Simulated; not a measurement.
# SiO2 (P3_221): the gap under strain at three levels, part 3 of 3

Does the cheap functional get the change of gap under strain right for SiO2 (P3_221)?

A semilocal functional, HSE06 and G0W0, plane waves, PAW. Known limits of the many-body steps: not at the basis limit; coarse k mesh.

So far. Step 12 (Uniaxial along z -3.0 %: G0W0): The gap on the mesh goes from 5.91 eV to 8.82 eV, a correction of +2.92 eV. Between the two edge states, bare exchange in place of the xc potential would open the gap by 10.64 eV, and correlation takes back 7.73 eV. Step 13 (Uniaxial along z -3.0 %: HSE06): The gap stands +1.86 eV against PBE.

## Step 14: Biaxial in xy -1.5 %: PBE

This step: DFT, PBE, plane waves, PAW; PAW set soft_1.

The cell differs from the one that the last finished run ended in (a 4.916 → 4.843 Å, b 4.916 → 4.843 Å, c 5.246 → 5.408 Å).

input.yaml reads:

```yaml
crystal:
  lattice:
    - [4.8426146, 0.0, 0.0]
    - [-2.4213073, 4.1938272643, 0.0]
    - [0.0, 0.0, 5.4084]
  atoms:
    - { symbol: Si, position: [0.46157533, 0.0, 0.6666666667] }
    - { symbol: Si, position: [0.0, 0.46157533, 0.3333333333] }
    - { symbol: Si, position: [0.53842467, 0.53842467, 0.0] }
    - { symbol: O, position: [0.4072035779, 0.2817777129, 0.7743310088] }
    - { symbol: O, position: [0.7182222871, 0.125425865, 0.4409976755] }
    - { symbol: O, position: [0.874574135, 0.5927964221, 0.1076643421] }
    - { symbol: O, position: [0.2817777129, 0.4072035779, 0.2256689912] }
    - { symbol: O, position: [0.125425865, 0.7182222871, 0.5590023245] }
    - { symbol: O, position: [0.5927964221, 0.874574135, 0.8923356579] }
kpoints:
  mp_grid: { grid: [6, 6, 4] }
  band_path:
    path:
      - [0.0, 0.0, 0.0]
      - [0.5, 0.0, 0.0]
      - [0.33333333, 0.33333333, 0.0]
      - [0.0, 0.0, 0.5]
      - [0.5, 0.0, 0.5]
      - [0.33333333, 0.33333333, 0.5]
      - [0.0, 0.0, 0.05]
    npoints: 1
hamiltonian:
  xc: pbe
  pseudopotentials: { kind: paw, paw: { folder: soft_1 } }
scf:
  occupations: { method: fermi_dirac, width: 0.02 }
  n_extra_bands: 7
output:
  eigenvalues: true
  write_density: true
  write_potential: true
  elf: true
  volumetric_format: npy
```

Started as:

```
dft run input.yaml --threads 3 --pin off --max-ram 92160MiB --backend cuda --events-out ev --progress --plain --runs-dir out --devices 1 --max-vram 13GiB
```

Numbers of over 12 decimals in the logs are rounded to 6 here.

Output:

```text
[...]
GPUs: using 1 of 1 available (devices: 1).
[...]
GPU FFT provider: cuFFT
GPU libraries: cuBLAS 13.8.2, cuFFT 12.4.0, cuSOLVER 12.3.4
Crystal: 9 atoms, lattice volume = 109.840 Å³
Basis set: ecut = 420 eV, 2137 PW (Γ)
Bands: 31, of which v1, the nominal top of the filled ones, is band 24 counted from 1 (23 counted from 0)
Symmetry: 6 space group operations
[...]
--- Band table (eV; the first three rows and the last of 24) ---
  k-point 0: bands = [... 20 lower, 1.7523, 1.8851, 2.5668, 2.5668, 8.7426, 12.0503, 12.0503, 12.8276, ... 3 higher]
  k-point 1: bands = [... 20 lower, 1.6907, 2.0620, 2.6420, 2.6799, 9.3610, 11.8460, 12.0941, 12.1566, ... 3 higher]
  k-point 2: bands = [... 20 lower, 1.5543, 2.4546, 2.4546, 2.7441, 10.7431, 10.7431, 11.9638, 12.3946, ... 3 higher]
  k-point 23: bands = [... 20 lower, 1.8882, 2.0949, 2.2866, 2.2866, 11.6709, 12.4511, 12.4511, 12.8506, ... 3 higher]
[key lines of the parts left out:]
SCF converged after 8 iterations
Free energy (F): -5322.154066 eV
Fermi energy:    5.792560 eV
```

Run time: 5.5 s. Hardware: 1 × NVIDIA H100 80GB HBM3 (shared by 6 runs) with 3 threads of AMD EPYC 7R13 (Zen 3), shared host; peak memory 0.9 GiB; 3.6 s of CPU time.

Numbers from this step:

- gap: 5.938 eV
- valence top at: K
- conduction bottom at: Γ
- least direct gap: 6.176 eV

The gap is indirect, with the least direct gap 0.24 eV higher.

## Step 15: Biaxial in xy -1.5 %: G0W0

This step: G0W0 on PBE, plane waves, PAW; PAW set soft_1.

input.yaml, the sections that differ from step 14:

```yaml
kpoints:
  mp_grid: { grid: [6, 6, 2] }
scf:
  occupations: { method: fixed }
gw:
  n_empty_bands: 425
  ecut_chi: 140
  qp_bands: [v3, c3]
  qp_kpoints: band_edges
  screening: { model: contour_deformation }
# crystal, hamiltonian: as in step 14
# output: removed
```

Output:

```text
GPUs: using 1 of 1 available (devices: 1).
[...]
GPU FFT provider: cuFFT
GPU libraries: cuBLAS 13.8.2, cuFFT 12.4.0, cuSOLVER 12.3.4
Crystal: 9 atoms, lattice volume = 109.840 Å³
Basis set: ecut = 420 eV, 2137 PW (Γ)
Bands: 33, of which v1, the nominal top of the filled ones, is band 24 counted from 1 (23 counted from 0)
Symmetry: 6 space group operations
[...]
k-points: 14 of 72 (time reversal used)
[...]
1    23      2.4546   -26.6701     4.2576   -20.6367  0.8035     0.6524     0.6788  root
[...]
13    24      2.2866   -26.1553     4.2140   -20.1302  0.8036     0.4475     0.4756  root
    13    25     11.6710   -10.8842    -4.3612   -17.1788  0.8412    13.6287    13.6043  root
    13    26     12.4511    -8.1218    -4.0846   -13.7708  0.8495    14.0310    14.0154  root
    13    27     12.4511    -8.1218    -4.0846   -13.7708  0.8495    14.0310    14.0154  root
[key lines of the parts left out:]
SCF converged after 8 iterations
Free energy (F): -5322.154109 eV
Fermi energy:    2.804483 eV
```

Elapsed: 36 s, on 1 × NVIDIA H100 80GB HBM3 (shared by 6 runs) with 3 threads; peak memory 1.7 GiB; 47 s of CPU time.

This step gave:

| Item | Value |
| --- | --- |
| bands summed | 449 |
| RPA ε∞ on this mesh (eigenvalues) | 2.417, 2.417, 2.465 |
| plane waves in the screening matrix | 407 |
| G0W0 gap on the mesh | 8.858 eV |
| k of the valence top | 0.3333, 0.3333, 0 |
| k of the conduction bottom | 0, 0, 0 |
| starting gap on the mesh | 5.938 eV |
| least direct G0W0 gap on the computed points | 9.143 eV |

The gap on the mesh goes from 5.94 eV to 8.86 eV, a correction of +2.92 eV. Between the two edge states, bare exchange in place of the xc potential would open the gap by 10.65 eV, and correlation takes back 7.73 eV.

## Step 16: Biaxial in xy -1.5 %: HSE06

This step: DFT, HSE06, plane waves, PAW; PAW set soft_1.

input.yaml: that of step 15 with these lines changed.

```diff
@@ -17,4 +17,14 @@
   mp_grid: { grid: [6, 6, 2] }
+  band_path:
+    path:
+      - [0.0, 0.0, 0.0]
+      - [0.5, 0.0, 0.0]
+      - [0.33333333, 0.33333333, 0.0]
+      - [0.0, 0.0, 0.5]
+      - [0.5, 0.0, 0.5]
+      - [0.33333333, 0.33333333, 0.5]
+      - [0.0, 0.0, 0.05]
+    npoints: 1
 hamiltonian:
-  xc: pbe
+  xc: hse06
   pseudopotentials: { kind: paw, paw: { folder: soft_1 } }
@@ -22,7 +32,8 @@
   occupations: { method: fixed }
-gw:
-  n_empty_bands: 425
-  ecut_chi: 140
-  qp_bands: [v3, c3]
-  qp_kpoints: band_edges
-  screening: { model: contour_deformation }
+  n_extra_bands: 7
+output:
+  eigenvalues: true
+  write_density: true
+  write_potential: true
+  elf: true
+  volumetric_format: npy
```

Output:

```text
[...]
GPUs: using 1 of 1 available (devices: 1).
[...]
GPU FFT provider: cuFFT
GPU libraries: cuBLAS 13.8.2, cuFFT 12.4.0, cuSOLVER 12.3.4
Crystal: 9 atoms, lattice volume = 109.840 Å³
Basis set: ecut = 420 eV, 2137 PW (Γ)
Bands: 31, of which v1, the nominal top of the filled ones, is band 24 counted from 1 (23 counted from 0)
Symmetry: 6 space group operations
[...]
k-points: 14 of 72 (time reversal used)
[...]
Fermi energy:    1.463864 eV
[...]
--- Band table (eV; the first three rows and the last of 14) ---
  k-point 0: bands = [... 20 lower, 0.3537, 0.4807, 1.2129, 1.2129, 9.2634, 12.6749, 12.6749, 13.5105, ... 3 higher]
  k-point 1: bands = [... 20 lower, 0.1656, 1.0852, 1.0852, 1.3908, 11.3470, 11.3470, 12.4912, 13.0817, ... 3 higher]
  k-point 2: bands = [... 20 lower, 0.4006, 0.4947, 1.2267, 1.2747, 9.7254, 12.7498, 12.7942, 13.3570, ... 3 higher]
  k-point 13: bands = [... 20 lower, 0.5012, 0.7202, 0.9162, 0.9162, 12.5004, 13.1265, 13.1265, 13.5119, ... 3 higher]
[key lines of the parts left out:]
Free energy (F): -5323.179215 eV
```

The job ended after 35 s (1 × NVIDIA H100 80GB HBM3 (shared by 6 runs) with 3 threads; peak memory 1.4 GiB; 33 s of CPU time).

Numbers from this step:

| Quantity | Value |
| --- | --- |
| gap | 7.800 eV |
| valence top at | K |
| conduction bottom at | Γ |
| least direct gap | 8.048 eV |

The gap stands +1.86 eV against PBE.

## Step 17: Uniaxial along x +4.0 %: PBE

This step: DFT, PBE, plane waves, PAW; PAW set soft_1.

The cell differs from the one that the last finished run ended in (a 4.843 → 5.113 Å, b 4.843 → 4.966 Å, γ 120.0 → 121.0°).

input.yaml reads:

```yaml
crystal:
  lattice:
    - [5.1130144, 0.0, 0.0]
    - [-2.5565072, 4.2576926541, 0.0]
    - [0.0, 0.0, 5.4084]
  atoms:
    - { symbol: Si, position: [0.4764380032, 0.0, 0.6666666667] }
    - { symbol: Si, position: [-0.0027152997, 0.4692066887, 0.3307855407] }
    - { symbol: Si, position: [0.5280780117, 0.5307933113, 0.0025477926] }
    - { symbol: O, position: [0.4245923313, 0.270370874, 0.7834349377] }
    - { symbol: O, position: [0.7334658433, 0.1397650712, 0.4497379645] }
    - { symbol: O, position: [0.8412736746, 0.5903284683, 0.1311999224] }
    - { symbol: O, position: [0.2509452063, 0.4096715317, 0.2021334109] }
    - { symbol: O, position: [0.1542214572, 0.729629126, 0.5498983957] }
    - { symbol: O, position: [0.5937007721, 0.8602349288, 0.8835953688] }
kpoints:
  mp_grid: { grid: [6, 6, 4] }
  band_path:
    path:
      - [0.0, 0.0, 0.0]
      - [0.5, 0.0, 0.0]
      - [0.33333333, 0.33333333, 0.0]
      - [0.0, 0.0, 0.5]
      - [0.5, 0.0, 0.5]
      - [0.33333333, 0.33333333, 0.5]
      - [0.0, 0.0, 0.05]
    npoints: 1
hamiltonian:
  xc: pbe
  pseudopotentials: { kind: paw, paw: { folder: soft_1 } }
scf:
  occupations: { method: fermi_dirac, width: 0.02 }
  n_extra_bands: 7
output:
  eigenvalues: true
  write_density: true
  write_potential: true
  elf: true
  volumetric_format: npy
```

Output:

```text
[...]
GPUs: using 1 of 1 available (devices: 1).
[...]
GPU FFT provider: cuFFT
GPU libraries: cuBLAS 13.8.2, cuFFT 12.4.0, cuSOLVER 12.3.4
Crystal: 9 atoms, lattice volume = 117.739 Å³
Basis set: ecut = 420 eV, 2301 PW (Γ)
Bands: 31, of which v1, the nominal top of the filled ones, is band 24 counted from 1 (23 counted from 0)
Symmetry: 2 space group operations
[...]
--- Band table (eV; the first three rows and the last of 47) ---
  k-point 0: bands = [... 20 lower, 1.2282, 1.4963, 1.7658, 1.9259, 7.8794, 11.1729, 11.3940, 11.5306, ... 3 higher]
  k-point 1: bands = [... 20 lower, 1.1069, 1.6465, 1.9193, 2.0939, 8.4727, 10.9957, 11.2017, 11.3775, ... 3 higher]
  k-point 2: bands = [... 20 lower, 0.9583, 1.9098, 1.9900, 2.0952, 9.7337, 9.8845, 11.1225, 11.7360, ... 3 higher]
  k-point 46: bands = [... 20 lower, 1.2538, 1.4482, 1.7659, 2.0070, 10.2407, 11.1318, 11.3726, 11.9906, ... 3 higher]
[key lines of the parts left out:]
SCF converged after 9 iterations
Free energy (F): -5322.230759 eV
Fermi energy:    5.047578 eV
```

It took 16 s on 1 × NVIDIA H100 80GB HBM3 (shared by 6 runs) with 3 threads; peak memory 0.91 GiB.

This step gave:

```
gap                  : 5.707 eV
valence top at       : k = (0.000, -0.500, 0.000)
conduction bottom at : Γ
least direct gap     : 5.954 eV
```

The gap is indirect, with the least direct gap 0.25 eV higher.

## Step 18: Uniaxial along x +4.0 %: G0W0

This step: G0W0 on PBE, plane waves, PAW; PAW set soft_1.

input.yaml, the sections that differ from step 17:

```yaml
kpoints:
  mp_grid: { grid: [6, 6, 2] }
scf:
  occupations: { method: fixed }
gw:
  n_empty_bands: 425
  ecut_chi: 140
  qp_bands: [v3, c3]
  qp_kpoints: band_edges
  screening: { model: contour_deformation }
# crystal, hamiltonian: as in step 17
# output: removed
```

Output:

```text
GPUs: using 1 of 1 available (devices: 1).
[...]
GPU FFT provider: cuFFT
GPU libraries: cuBLAS 13.8.2, cuFFT 12.4.0, cuSOLVER 12.3.4
Crystal: 9 atoms, lattice volume = 117.739 Å³
Basis set: ecut = 420 eV, 2301 PW (Γ)
Bands: 33, of which v1, the nominal top of the filled ones, is band 24 counted from 1 (23 counted from 0)
Symmetry: 2 space group operations
[...]
k-points: 26 of 72 (time reversal used)
[...]
1    23      1.9900   -26.6940     4.2000   -20.7297  0.8030     0.1993     0.2258  root
[...]
25    24      1.8642   -26.4747     4.1833   -20.5041  0.8034     0.0494     0.0769  root
    25    25     10.5906   -10.4126    -4.1442   -16.4135  0.8443    12.4697    12.4473  root
    25    26     11.1953    -8.7012    -3.9133   -14.1934  0.8479    12.7907    12.7742  root
    25    27     11.5224    -6.8034    -3.8571   -12.0710  0.8557    12.9454    12.9327  root
[key lines of the parts left out:]
SCF converged after 9 iterations
Free energy (F): -5322.230614 eV
Fermi energy:    2.172938 eV
```

The job ended after 59 s (1 × NVIDIA H100 80GB HBM3 (shared by 6 runs) with 3 threads; peak memory 2.2 GiB).

Numbers from this step:

| Property | Result |
| --- | --- |
| bands summed | 449 |
| RPA ε∞ on this mesh (eigenvalues) | 2.325, 2.357, 2.359 |
| plane waves in the screening matrix | 447 |
| G0W0 gap on the mesh | 8.625 eV |
| k of the valence top | 0, -0.5, 0 |
| k of the conduction bottom | 0, 0, 0 |
| starting gap on the mesh | 5.707 eV |
| least direct G0W0 gap on the computed points | 8.930 eV |

The gap on the mesh goes from 5.71 eV to 8.63 eV, a correction of +2.92 eV. Between the two edge states, bare exchange in place of the xc potential would open the gap by 10.51 eV, and correlation takes back 7.59 eV.

## Step 19: Uniaxial along x +4.0 %: HSE06

This step: DFT, HSE06, plane waves, PAW; PAW set soft_1.

input.yaml: that of step 18 with these lines changed.

```diff
@@ -17,4 +17,14 @@
   mp_grid: { grid: [6, 6, 2] }
+  band_path:
+    path:
+      - [0.0, 0.0, 0.0]
+      - [0.5, 0.0, 0.0]
+      - [0.33333333, 0.33333333, 0.0]
+      - [0.0, 0.0, 0.5]
+      - [0.5, 0.0, 0.5]
+      - [0.33333333, 0.33333333, 0.5]
+      - [0.0, 0.0, 0.05]
+    npoints: 1
 hamiltonian:
-  xc: pbe
+  xc: hse06
   pseudopotentials: { kind: paw, paw: { folder: soft_1 } }
@@ -22,7 +32,4 @@
   occupations: { method: fixed }
-gw:
-  n_empty_bands: 425
-  ecut_chi: 140
-  qp_bands: [v3, c3]
-  qp_kpoints: band_edges
-  screening: { model: contour_deformation }
+  n_extra_bands: 7
+output:
+  eigenvalues: true
```

Output:

```text
[...]
GPUs: using 1 of 1 available (devices: 1).
[...]
GPU FFT provider: cuFFT
GPU libraries: cuBLAS 13.8.2, cuFFT 12.4.0, cuSOLVER 12.3.4
Crystal: 9 atoms, lattice volume = 117.739 Å³
Basis set: ecut = 420 eV, 2301 PW (Γ)
Bands: 31, of which v1, the nominal top of the filled ones, is band 24 counted from 1 (23 counted from 0)
Symmetry: 2 space group operations
[...]
k-points: 26 of 72 (time reversal used)
[...]
Fermi energy:    0.839167 eV
[...]
--- Band table (eV; the first three rows and the last of 26) ---
  k-point 0: bands = [... 20 lower, -0.1640, 0.1243, 0.4191, 0.5815, 8.3790, 11.7687, 12.0095, 12.1976, ... 3 higher]
  k-point 1: bands = [... 20 lower, -0.4175, 0.5597, 0.6431, 0.7490, 10.3123, 10.4536, 11.6641, 12.4286, ... 3 higher]
  k-point 2: bands = [... 20 lower, -0.1460, 0.0068, 0.5457, 0.6398, 8.8072, 11.8123, 11.9769, 12.3114, ... 3 higher]
  k-point 25: bands = [... 20 lower, -0.1443, 0.0734, 0.2221, 0.5130, 11.3598, 11.8428, 12.1568, 12.5132, ... 3 higher]
[key lines of the parts left out:]
Free energy (F): -5323.208470 eV
```

It took 36 s on 1 × NVIDIA H100 80GB HBM3 (shared by 6 runs) with 3 threads; peak memory 1.7 GiB; 34 s of CPU time.

Numbers from this step:

- gap: 7.540 eV
- valence top at: k = (0.000, -0.500, 0.000)
- conduction bottom at: Γ
- least direct gap: 7.797 eV

The gap stands +1.83 eV against PBE.

## Step 20: Gaps under strain

Gaps in eV; G0W0 is the start's gap plus the shift on one mesh and one count of bands for all cells.

```
                 strain   PBE  G0W0@PBE  HSE06  change, PBE  change, G0W0@PBE  change, HSE06
             unstrained  5.85      8.77   7.70            -                 -              -
     hydrostatic +1.0 %  5.77      8.69   7.60       −0.080            −0.078         −0.092
     hydrostatic -2.0 %  6.02      8.94   7.90       +0.175            +0.169         +0.200
uniaxial along z -3.0 %  5.91      8.82   7.76       +0.059            +0.052         +0.070
   biaxial in xy -1.5 %  5.94      8.86   7.80       +0.092            +0.089         +0.104
uniaxial along x +4.0 %  5.71      8.63   7.54       −0.140            −0.145         −0.155
```

## Step 21: Outcome

* unstrained: PBE 5.85, G0W0@PBE 8.77, HSE06 7.70 eV
* hydrostatic +1.0 %: PBE 5.77, G0W0@PBE 8.69, HSE06 7.60 eV
* hydrostatic -2.0 %: PBE 6.02, G0W0@PBE 8.94, HSE06 7.90 eV
* uniaxial along z -3.0 %: PBE 5.91, G0W0@PBE 8.82, HSE06 7.76 eV
* biaxial in xy -1.5 %: PBE 5.94, G0W0@PBE 8.86, HSE06 7.80 eV
* uniaxial along x +4.0 %: PBE 5.71, G0W0@PBE 8.63, HSE06 7.54 eV

In words: Hydrostatic +1.0 %: the G0W0@PBE gap changes by −0.08 eV. Hydrostatic -2.0 %: the G0W0@PBE gap changes by +0.17 eV. Uniaxial along z -3.0 %: the G0W0@PBE gap changes by +0.05 eV. Biaxial in xy -1.5 %: the G0W0@PBE gap changes by +0.09 eV. The slope for hydrostatic strain is −0.082 eV for each per cent, between hydrostatic -2.0 % and hydrostatic +1.0 %. The slope for uniaxial z strain is −0.017 eV for each per cent, between uniaxial along z -3.0 % and unstrained. The slope for biaxial xy strain is −0.059 eV for each per cent, between biaxial in xy -1.5 % and unstrained. The slope for uniaxial x strain is −0.036 eV for each per cent, between unstrained and uniaxial along x +4.0 %. PBE misses the unstrained G0W0@PBE gap by −2.92 eV but its changes by 0.007 eV at most. HSE06 misses the unstrained G0W0@PBE gap by −1.07 eV but its changes by 0.031 eV at most. Levels are read on the mesh, at the zone's corners and at the band edges found on the unstrained path, so a valley that moves off them is missed. The count of screening plane waves jumps between cells, which leaves noise of a few hundredths of an eV in G0W0. The 6×6×2 mesh is coarse for this cell (its supercell is 11 Å along the shortest edge). The RPA ε∞ on it, from the PBE start, is 2.38 and 2.42; such meshes misread the long-range screening, most where the gap is narrow.

[Paths, hosts, dates, memory and timing lines, banners, echoed tables and standing remarks are left out of the program output.]

[Logs are printed without paths, hosts, clocks, repeated set-up lines and the standing remarks that a program may print on its own settings, such as how far it seeks lower states.]

[Runs of the session that timed out or met a known fault of the program may be left out.]

[Cells called generated may have been cut or substituted from an entry of the Crystallography Open Database or the Materials Project.]

[Hosts, paths, dates, database ids (printed as entryN), source tags and the programs' standing remarks are cut or masked in the printed files.]
